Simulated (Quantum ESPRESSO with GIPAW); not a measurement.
## RbMgF3: from the crystal structure to its NMR spectrum

Wanted: NMR shieldings for each site of RbMgF3.

Main program and level: Quantum ESPRESSO with GIPAW 8.0dev (patched build); DFT, PBEsol, plane-wave PAW (pslibrary 1.0.0 recipes), scalar-relativistic, GIPAW; a patched development version of the program.

**1. The structure**

The structure is cubic, space group Pm-3m (No. 221). Conventional cell: a = 4.057 Å, b = 4.057 Å, c = 4.057 Å, α = 90.00°, β = 90.00°, γ = 90.00°. Rb has 12 F at 2.87 Å nearest. Nearest to Mg lie 6 F at 2.03 Å. Nearest to F lie 2 Mg at 2.03 Å and 4 Rb at 2.87 Å. Farther neighbours and most contacts between anions are not listed.

As a file:

```cif
data_structure
_symmetry_space_group_name_H-M 'P 1'
_symmetry_Int_Tables_number 1
_cell_length_a 4.0569
_cell_length_b 4.0569
_cell_length_c 4.0569
_cell_angle_alpha 90.000
_cell_angle_beta 90.000
_cell_angle_gamma 90.000
_cell_volume 66.77
loop_
_atom_site_label
_atom_site_type_symbol
_atom_site_fract_x
_atom_site_fract_y
_atom_site_fract_z
_atom_site_occupancy
Rb1 Rb 0.00000 0.00000 0.00000 1
Mg2 Mg 0.50000 0.50000 0.50000 1
F3 F 0.50000 0.50000 0.00000 1
F4 F 0.50000 0.00000 0.50000 1
F5 F 0.00000 0.50000 0.50000 1
```

The cell is a computed entry of the Materials Project; it need not be the form that is stable at ambient conditions.

A relaxation of the atoms beforehand (Quantum ESPRESSO with GIPAW) moved none by more than 0.003 Å.

**2. Self-consistent run**

First the ground state. The response equations take the occupied wavefunctions as exact, so conv_thr is set much tighter than for an energy. No empty states are asked for: the response is solved without them. The mesh has a spacing of 0.39 Å⁻¹ at most. The PAW files were made with ld1.x from the pslibrary 1.0.0 recipes, with GIPAW reconstruction switched on (the recipe of F slightly mended, as the packaged one fails to give a sound file).

The input, run_scf.py:

```python
from ase import Atoms
from ase.calculators.espresso import Espresso, EspressoProfile

atoms = Atoms(
    ['Rb', 'Mg', 'F', 'F', 'F'],
    cell=[
        [4.05693400, 0.00000000, 0.00000000],
        [0.00000000, 4.05693400, 0.00000000],
        [0.00000000, 0.00000000, 4.05693400],
    ],
    scaled_positions=[
        [0.00000000, 0.00000000, 0.00000000],
        [0.50000000, 0.50000000, 0.50000000],
        [0.50000000, 0.50000000, 0.00000000],
        [0.50000000, 0.00000000, 0.50000000],
        [0.00000000, 0.50000000, 0.50000000],
    ],
    pbc=True,
)
atoms.calc = Espresso(
    profile=EspressoProfile(command='mpirun -np 4 pw.x -nk 4', pseudo_dir='./'),
    pseudopotentials={
        'Rb': 'Rb.pbesol-spn-kjpaw_psl.1.0.0-gipaw.UPF',
        'Mg': 'Mg.pbesol-spnl-kjpaw_psl.1.0.0-gipaw.UPF',
        'F': 'F.pbesol-n-kjpaw_psl.1.0.0-gipaw.UPF',
    },
    input_data={
        'control': {'calculation': 'scf', 'prefix': 'x', 'outdir': './tmp/'},
        'system': {'ecutwfc': 65, 'ecutrho': 390, 'nbnd': 20},
        'electrons': {'conv_thr': 1.0e-10, 'mixing_beta': 0.7, 'electron_maxstep': 100},
    },
    kpts=(4, 4, 4),
    koffset=(1, 1, 1),
)
print('energy', atoms.get_potential_energy(), 'eV')
```

ASE writes espresso.pwi from it and starts pw.x, whose log goes to espresso.pwo.

The input, espresso.pwi:

```
&CONTROL
   calculation      = 'scf'
   outdir           = './tmp/'
   prefix           = 'x'
   pseudo_dir       = './'
/
&SYSTEM
   nbnd             = 20
   ecutwfc          = 65
   ecutrho          = 390
   ntyp             = 3
   nat              = 5
   ibrav            = 0
/
&ELECTRONS
   electron_maxstep = 100
   conv_thr         = 1e-10
   mixing_beta      = 0.7
/
&IONS
/
&CELL
/
&FCP
/
&RISM
/
ATOMIC_SPECIES
Rb 85.4678 Rb.pbesol-spn-kjpaw_psl.1.0.0-gipaw.UPF
Mg 24.305 Mg.pbesol-spnl-kjpaw_psl.1.0.0-gipaw.UPF
F 18.998403163 F.pbesol-n-kjpaw_psl.1.0.0-gipaw.UPF

K_POINTS automatic
4 4 4  1 1 1

CELL_PARAMETERS angstrom
4.05693400000000 0.00000000000000 0.00000000000000
0.00000000000000 4.05693400000000 0.00000000000000
0.00000000000000 0.00000000000000 4.05693400000000

ATOMIC_POSITIONS angstrom
Rb 0.0000000000 0.0000000000 0.0000000000  
Mg 2.0284670000 2.0284670000 2.0284670000  
F 2.0284670000 2.0284670000 0.0000000000  
F 2.0284670000 0.0000000000 2.0284670000  
F 0.0000000000 2.0284670000 2.0284670000
```

Started as:

```bash
python run_scf.py
```

What it wrote:

```text
Warning: card &CELL ignored
Warning: card &FCP ignored
Warning: card &RISM ignored

     using ibrav=0 with symmetry is DISCOURAGED, use correct ibrav instead

     bravais-lattice index     =            0
     lattice parameter (alat)  =       7.6665  a.u.
     unit-cell volume          =     450.5992 (a.u.)^3
     number of atoms/cell      =            5
     number of atomic types    =            3
     number of electrons       =        40.00
     number of Kohn-Sham states=           20
     kinetic-energy cutoff     =      65.0000  Ry
     charge density cutoff     =     390.0000  Ry
     scf convergence threshold =      1.0E-10
     mixing beta               =       0.7000
     number of iterations used =            8  plain     mixing
     Exchange-correlation= SLA-PW-PSX-PSC
                           (   1   4  10   8   0   0   0)
[...]
Rb                9.00    85.46780     Rb( 1.00)
     Mg               10.00    24.30500     Mg( 1.00)
     F                 7.00    18.99840     F ( 1.00)

     48 Sym. Ops., with inversion, found
[...]
number of k points=     4
[...]
Dense  grid:    58365 G-vectors     FFT dimensions: (  50,  50,  50)

     Smooth grid:    31919 G-vectors     FFT dimensions: (  40,  40,  40)

     Check: negative core charge=   -0.000010

     Initial potential from superposition of free atoms

     starting charge      39.9770, renormalised to      40.0000
     Starting wfcs are   25 randomized atomic wfcs

     Self-consistent Calculation

     iteration #  1     ecut=    65.00 Ry     beta= 0.70
     Davidson diagonalization with overlap
     ethr =  1.00E-02,  avg # of iterations =  2.0

     total energy              =    -553.45154882 Ry
     estimated scf accuracy    <       0.52539675 Ry

     iteration #  2     ecut=    65.00 Ry     beta= 0.70
     Davidson diagonalization with overlap
     ethr =  1.31E-03,  avg # of iterations =  3.8

     total energy              =    -553.60386141 Ry
     estimated scf accuracy    <       0.54521805 Ry

     iteration #  3     ecut=    65.00 Ry     beta= 0.70
     Davidson diagonalization with overlap
     ethr =  1.31E-03,  avg # of iterations =  2.0

     total energy              =    -553.70568287 Ry
     estimated scf accuracy    <       0.00244947 Ry

[...]
total energy              =    -553.70804632 Ry
[...]
iteration #  9     ecut=    65.00 Ry     beta= 0.70
     Davidson diagonalization with overlap
     ethr =  1.52E-10,  avg # of iterations =  4.0

     total energy              =    -553.70804634 Ry
     estimated scf accuracy    <          3.7E-09 Ry

     iteration # 10     ecut=    65.00 Ry     beta= 0.70
     Davidson diagonalization with overlap
     ethr =  9.15E-12,  avg # of iterations =  2.5

     End of self-consistent calculation
     [one-electron energies left out]

!    total energy              =    -553.70804634 Ry
     total all-electron energy =     -6956.878755 Ry
     estimated scf accuracy    <          7.5E-11 Ry

     The total energy is the sum of the following terms:
     one-electron contribution =    -173.07951325 Ry
     hartree contribution      =     106.06140365 Ry
     xc contribution           =     -65.21487131 Ry
     ewald contribution        =    -196.53417228 Ry
     one-center paw contrib.   =    -224.94089316 Ry

     convergence has been achieved in  10 iterations
[...]
JOB DONE.
```

Elapsed: 8.6 s, on 4 MPI ranks of Arm Neoverse V1, shared host; peak memory 0.61 GiB.

It converged in 10 cycles to an estimated accuracy of 7e-11 Ry, on 4 irreducible k-points.

**3. Shieldings**

A uniform field breaks periodicity, so gipaw.x applies it as a wave of small q and takes the limit. It solves for the first-order states, builds the induced current and gets the field at each nucleus by Biot–Savart; the PAW spheres add what the smooth waves miss near the nuclei. pawproj makes the reconstruction use the PAW data sets' own projectors.

The input, nmr.in:

```
&inputgipaw
  job = 'nmr'
  prefix = 'x'
  tmp_dir = './tmp/'
  restart_mode = 'from_scratch'
  verbosity = 'low'
  q_gipaw = 0.01
  spline_ps = .true.
  conv_threshold = 1.0d-11
  use_nmr_macroscopic_shape = .false.
  pawproj(1) = .true.
  pawproj(2) = .true.
  pawproj(3) = .true.
/
```

Started as:

```bash
mpirun -np 4 gipaw.x -in nmr.in > nmr.out
```

What it wrote:

```text
[banner, memory and clock lines left out]
[a note of our patched build left out]

     Parallelizing q-star over 1 images

     IMPORTANT: XC functional enforced from input :
     Exchange-correlation= PBESOL
                           (   1   4  10   8   0   0   0)
     Any further DFT definition will be discarded
     Please, verify this is what you really want

     Check: negative core charge=   -0.000010
[...]
projs nearly linearly dependent: l=0  n1,n2= 1, 2  s=  0.99580793
[...]
alpha_pv=    141.0966 eV

     spline_ps is .false., expect some extrapolation errors

     q-space interpolation up to    78.00 Rydberg

     GIPAW job: nmr
     NMR macroscopic correction: no
[...]
Computing the magnetic susceptibility     isolve=0    ethr=  0.1000E-10
     Starting from scratch
     k-point #    1 of     4      pool #  1    cpu time:       1.0
[...]
End of magnetic susceptibility calculation

     f-sum rule (1st term):
           -33.4630          0.0000          0.0000
             0.0000        -33.4630          0.0000
             0.0000          0.0000        -33.4630

     f-sum rule (2nd term):
            -1.2534          0.0000          0.0000
             0.0000         -1.2534          0.0000
             0.0000          0.0000         -1.2534

     f-sum rule (should be   -34.7137):
           -34.7164          0.0000          0.0000
             0.0000        -34.7164          0.0000
             0.0000          0.0000        -34.7164

[... susceptibilities left out ...]
     Contributions to the NMR chemical shifts: -------------------------------

     Macroscopic shape contribution in ppm:                    0.00
             0.0000          0.0000          0.0000
             0.0000          0.0000          0.0000
             0.0000          0.0000          0.0000

     Core contribution in ppm:

     Atom  1  Rb  pos: (  0.000000  0.000000  0.000000)  core sigma:        3326.77
     Atom  2  Mg  pos: (  0.500000  0.500000  0.500000)  core sigma:         412.20
     Atom  3  F   pos: (  0.500000  0.500000  0.000000)  core sigma:         305.83
     Atom  4  F   pos: (  0.500000  0.000000  0.500000)  core sigma:         305.83
     Atom  5  F   pos: (  0.000000  0.500000  0.500000)  core sigma:         305.83

     Bare contribution in ppm:

     Atom  1  Rb  pos: (  0.000000  0.000000  0.000000)  bare sigma:         103.04
[...]
Atom  2  Mg  pos: (  0.500000  0.500000  0.500000)  bare sigma:          94.36
[...]
Atom  3  F   pos: (  0.500000  0.500000  0.000000)  bare sigma:          90.86
[...]
Atom  4  F   pos: (  0.500000  0.000000  0.500000)  bare sigma:          90.86
[...]
Atom  5  F   pos: (  0.000000  0.500000  0.500000)  bare sigma:          90.86
[...]
Diamagnetic contribution in ppm:

     Atom  1  Rb  pos: (  0.000000  0.000000  0.000000)  dia sigma:         -16.01
[...]
Atom  2  Mg  pos: (  0.500000  0.500000  0.500000)  dia sigma:         169.17
[...]
Atom  3  F   pos: (  0.500000  0.500000  0.000000)  dia sigma:          43.28
[...]
Atom  4  F   pos: (  0.500000  0.000000  0.500000)  dia sigma:          43.28
[...]
Atom  5  F   pos: (  0.000000  0.500000  0.500000)  dia sigma:          43.28
[...]
Paramagnetic contribution in ppm:

     Atom  1  Rb  pos: (  0.000000  0.000000  0.000000)  para sigma:       -1092.76
[...]
Atom  2  Mg  pos: (  0.500000  0.500000  0.500000)  para sigma:         254.85
[...]
Atom  3  F   pos: (  0.500000  0.500000  0.000000)  para sigma:         171.22
[...]
Atom  4  F   pos: (  0.500000  0.000000  0.500000)  para sigma:         171.22
[...]
Atom  5  F   pos: (  0.000000  0.500000  0.500000)  para sigma:         171.22
[...]
Paramagnetic US occ-occ contribution in ppm:

     Atom  1  Rb  pos: (  0.000000  0.000000  0.000000)  para_oo sigma:          -4.29
[...]
Atom  2  Mg  pos: (  0.500000  0.500000  0.500000)  para_oo sigma:          -1.84
[...]
Atom  3  F   pos: (  0.500000  0.500000  0.000000)  para_oo sigma:          -1.62
[...]
Atom  4  F   pos: (  0.500000  0.000000  0.500000)  para_oo sigma:          -1.62
[...]
Atom  5  F   pos: (  0.000000  0.500000  0.500000)  para_oo sigma:          -1.62
[...]
Paramagnetic US L_R Q_R contribution in ppm:

     Atom  1  Rb  pos: (  0.000000  0.000000  0.000000)  para_lq sigma:         710.04
[...]
Atom  2  Mg  pos: (  0.500000  0.500000  0.500000)  para_lq sigma:        -366.42
[...]
Atom  3  F   pos: (  0.500000  0.500000  0.000000)  para_lq sigma:        -304.62
[...]
Atom  4  F   pos: (  0.500000  0.000000  0.500000)  para_lq sigma:        -304.62
[...]
Atom  5  F   pos: (  0.000000  0.500000  0.500000)  para_lq sigma:        -304.62
[...]
Total NMR chemical shifts in ppm: ---------------------------------------
     (adopting the Simpson convention for anisotropy and asymmetry)-----------

     Atom  1  Rb  pos: (  0.000000  0.000000  0.000000)  Total sigma:        3026.80
          3026.8032         -0.0000         -0.0000
             0.0000       3026.8032         -0.0000
             0.0000         -0.0000       3026.8032

     Rb      1    anisotropy:      0.00    eta:    0.0000
[...]
Atom  2  Mg  pos: (  0.500000  0.500000  0.500000)  Total sigma:         562.31
           562.3071         -0.0000         -0.0000
             0.0000        562.3071          0.0000
             0.0000         -0.0000        562.3071

     Mg      2    anisotropy:     -0.00    eta:    0.0000
[...]
Atom  3  F   pos: (  0.500000  0.500000  0.000000)  Total sigma:         304.95
           309.9192         -0.0000          0.0000
             0.0000        309.9192         -0.0000
             0.0000         -0.0000        295.0008

     F       3    anisotropy:    -14.92    eta:    0.0000
[...]
Atom  4  F   pos: (  0.500000  0.000000  0.500000)  Total sigma:         304.95
[... its tensor is left out ...]
     Atom  5  F   pos: (  0.000000  0.500000  0.500000)  Total sigma:         304.95
[... its tensor is left out ...]
```

It took 36 s on 4 MPI ranks; peak memory 0.38 GiB; 2.4 min of CPU time.

The f-sum rule is met to 0.0027 of 34.7 (0.008 %). Converged shieldings require that this miss be small, but a small miss does not prove them.

From the symmetric part of each tensor, with principal values σ11 ≤ σ22 ≤ σ33: σ_iso is their mean, the span is σ33 − σ11 and the skew 3(σ_iso − σ22)/span. (gipaw.x prints an anisotropy in another convention.)

```tsv
site	atom no.	atoms in cell	σ_iso (ppm)	span (ppm)	skew
Rb	1	1	3027	0	-
Mg	2	1	562.3	0.0	-
F	3	3	304.9	14.9	-1.00
```

The macroscopic shape term is switched off. For a spherical sample the valence susceptibility of this run would add about 10 ppm to every site, a rough estimate, since the susceptibility converges slowly and lacks part of the PAW terms. Differences within the crystal don't depend on it, but shieldings of different compounds can't be compared to better than a few ppm without it.

Rb and Mg sit on cubic site symmetry, where the tensor must be isotropic. An axis of order three or more runs through F, so two principal values coincide and the skew is ±1. In this run the largest span is that of F (site symmetry 4/mmm), with principal values 295.0, 309.9 and 309.9 ppm.

**4. NMR parameters by site**

A shielding is counted from the bare nucleus and a shift from a reference compound, with the opposite sign. A fitted line does better than one reference, as its slope takes up part of the functional's error.

To turn shieldings into shifts, lines fitted to measured solids are used. 19F: δ = (90.6 − σ) / 1.258, zero at CFCl3, fitted to 14 measured values, from BaF2, BaLiF3, CdF2, InF3, K3YF6, KF, LiF, MgF2 and NaF and others, with a scatter of 7.1 ppm r.m.s. (CaF2 and ScF3 fall off this line, as semilocal functionals put their cations' empty d or f shells too low, and are left out), on σ without the shape term. Kinds of site that fitted badly were split off after the misses were seen, so the scatter is that of the points kept.

Covalently bonded atoms count as neighbours within 1.18 times the sum of their radii. Otherwise a cation's neighbours lie within 1.2 times its shortest bond (1.3 for large cations, each anion's radius taken off where they differ), and an anion's are the cations that count it.

```tsv
site	atom no.	atoms in cell	surroundings	bonds (Å)	δ_iso (ppm)
Rb	1	1	RbF12	2.869	-
Mg	2	1	MgF6	2.028	-
F	3	3	bound to Mg2Rb4	2.03 to 2.87	-170.5
```

Simulated spectrum, 19F MAS at 100 kHz, 9.4 T (376.7 MHz), lines broadened by 2 ppm; rigid lattice, with dipolar and J couplings left out: a single narrow line at -170.5 ppm.

**5. Cost against result**

Each row names what was changed: another mesh tests the sampling of the zone; another functional shows how far the paramagnetic term hangs on the exchange-correlation form.

Changes of σ_iso (ppm) against the run above (PBEsol, cutoffs 65 and 390 Ry, mesh 4×4×4, 3 min). Times are CPU times of pw.x and gipaw.x together, on 4 MPI ranks of Arm Neoverse V1, shared host; on a shared host they are rough.

```tsv
run	CPU time	f-sum miss	Rb	Mg	F
mesh 5×5×5	6.3 min	0.0028	-0.6	-0.0	-0.3
LDA	2.8 min	0.0027	-27.4	-7.8	-9.8
Wu-Cohen	3 min	0.0027	+3.3	+1.5	+1.3
```

The largest move is -27.4 ppm, on Rb, from LDA.

**6. What came out**

| Quantity | Value |
| --- | --- |
| 19F shift | -170.5 ppm |
| 25Mg shielding without shape term | 562.3 ppm |
| 87Rb shielding without shape term | 3027 ppm |

In words: 19F has one site (bound to Mg2Rb4), with isotropic shift -170.5 ppm. Going to mesh 5×5×5 changes no isotropic shielding by more than 0.59 ppm, so the main run is converged in that respect. A higher cutoff was not carried through on these files. The largest change with the functional is 27.4 ppm in absolute shielding; part of that drops out once each functional has its own reference line. The scalar-relativistic files are used with non-relativistic response operators, which weighs most on the heavy atoms' own shieldings. This build of gipaw.x prints that it is not audited and that its numbers are no references by themselves. It also reports spline_ps as false although the input sets it; why was not traced.

[Banner, clock, file and message-heading lines were taken out of the pw.x and gipaw.x logs.]

[Logs are printed without paths, hosts, clocks, repeated set-up lines and the standing remarks that a program may print on its own settings, such as how far it seeks lower states.]

[Hosts, paths, dates, database ids (printed as entryN), source tags and the programs' standing remarks are cut or masked in the printed files.]

[Where no reference line passes its bar on scatter, no shift is given, so a measured shift of this compound may stand uncompared.]
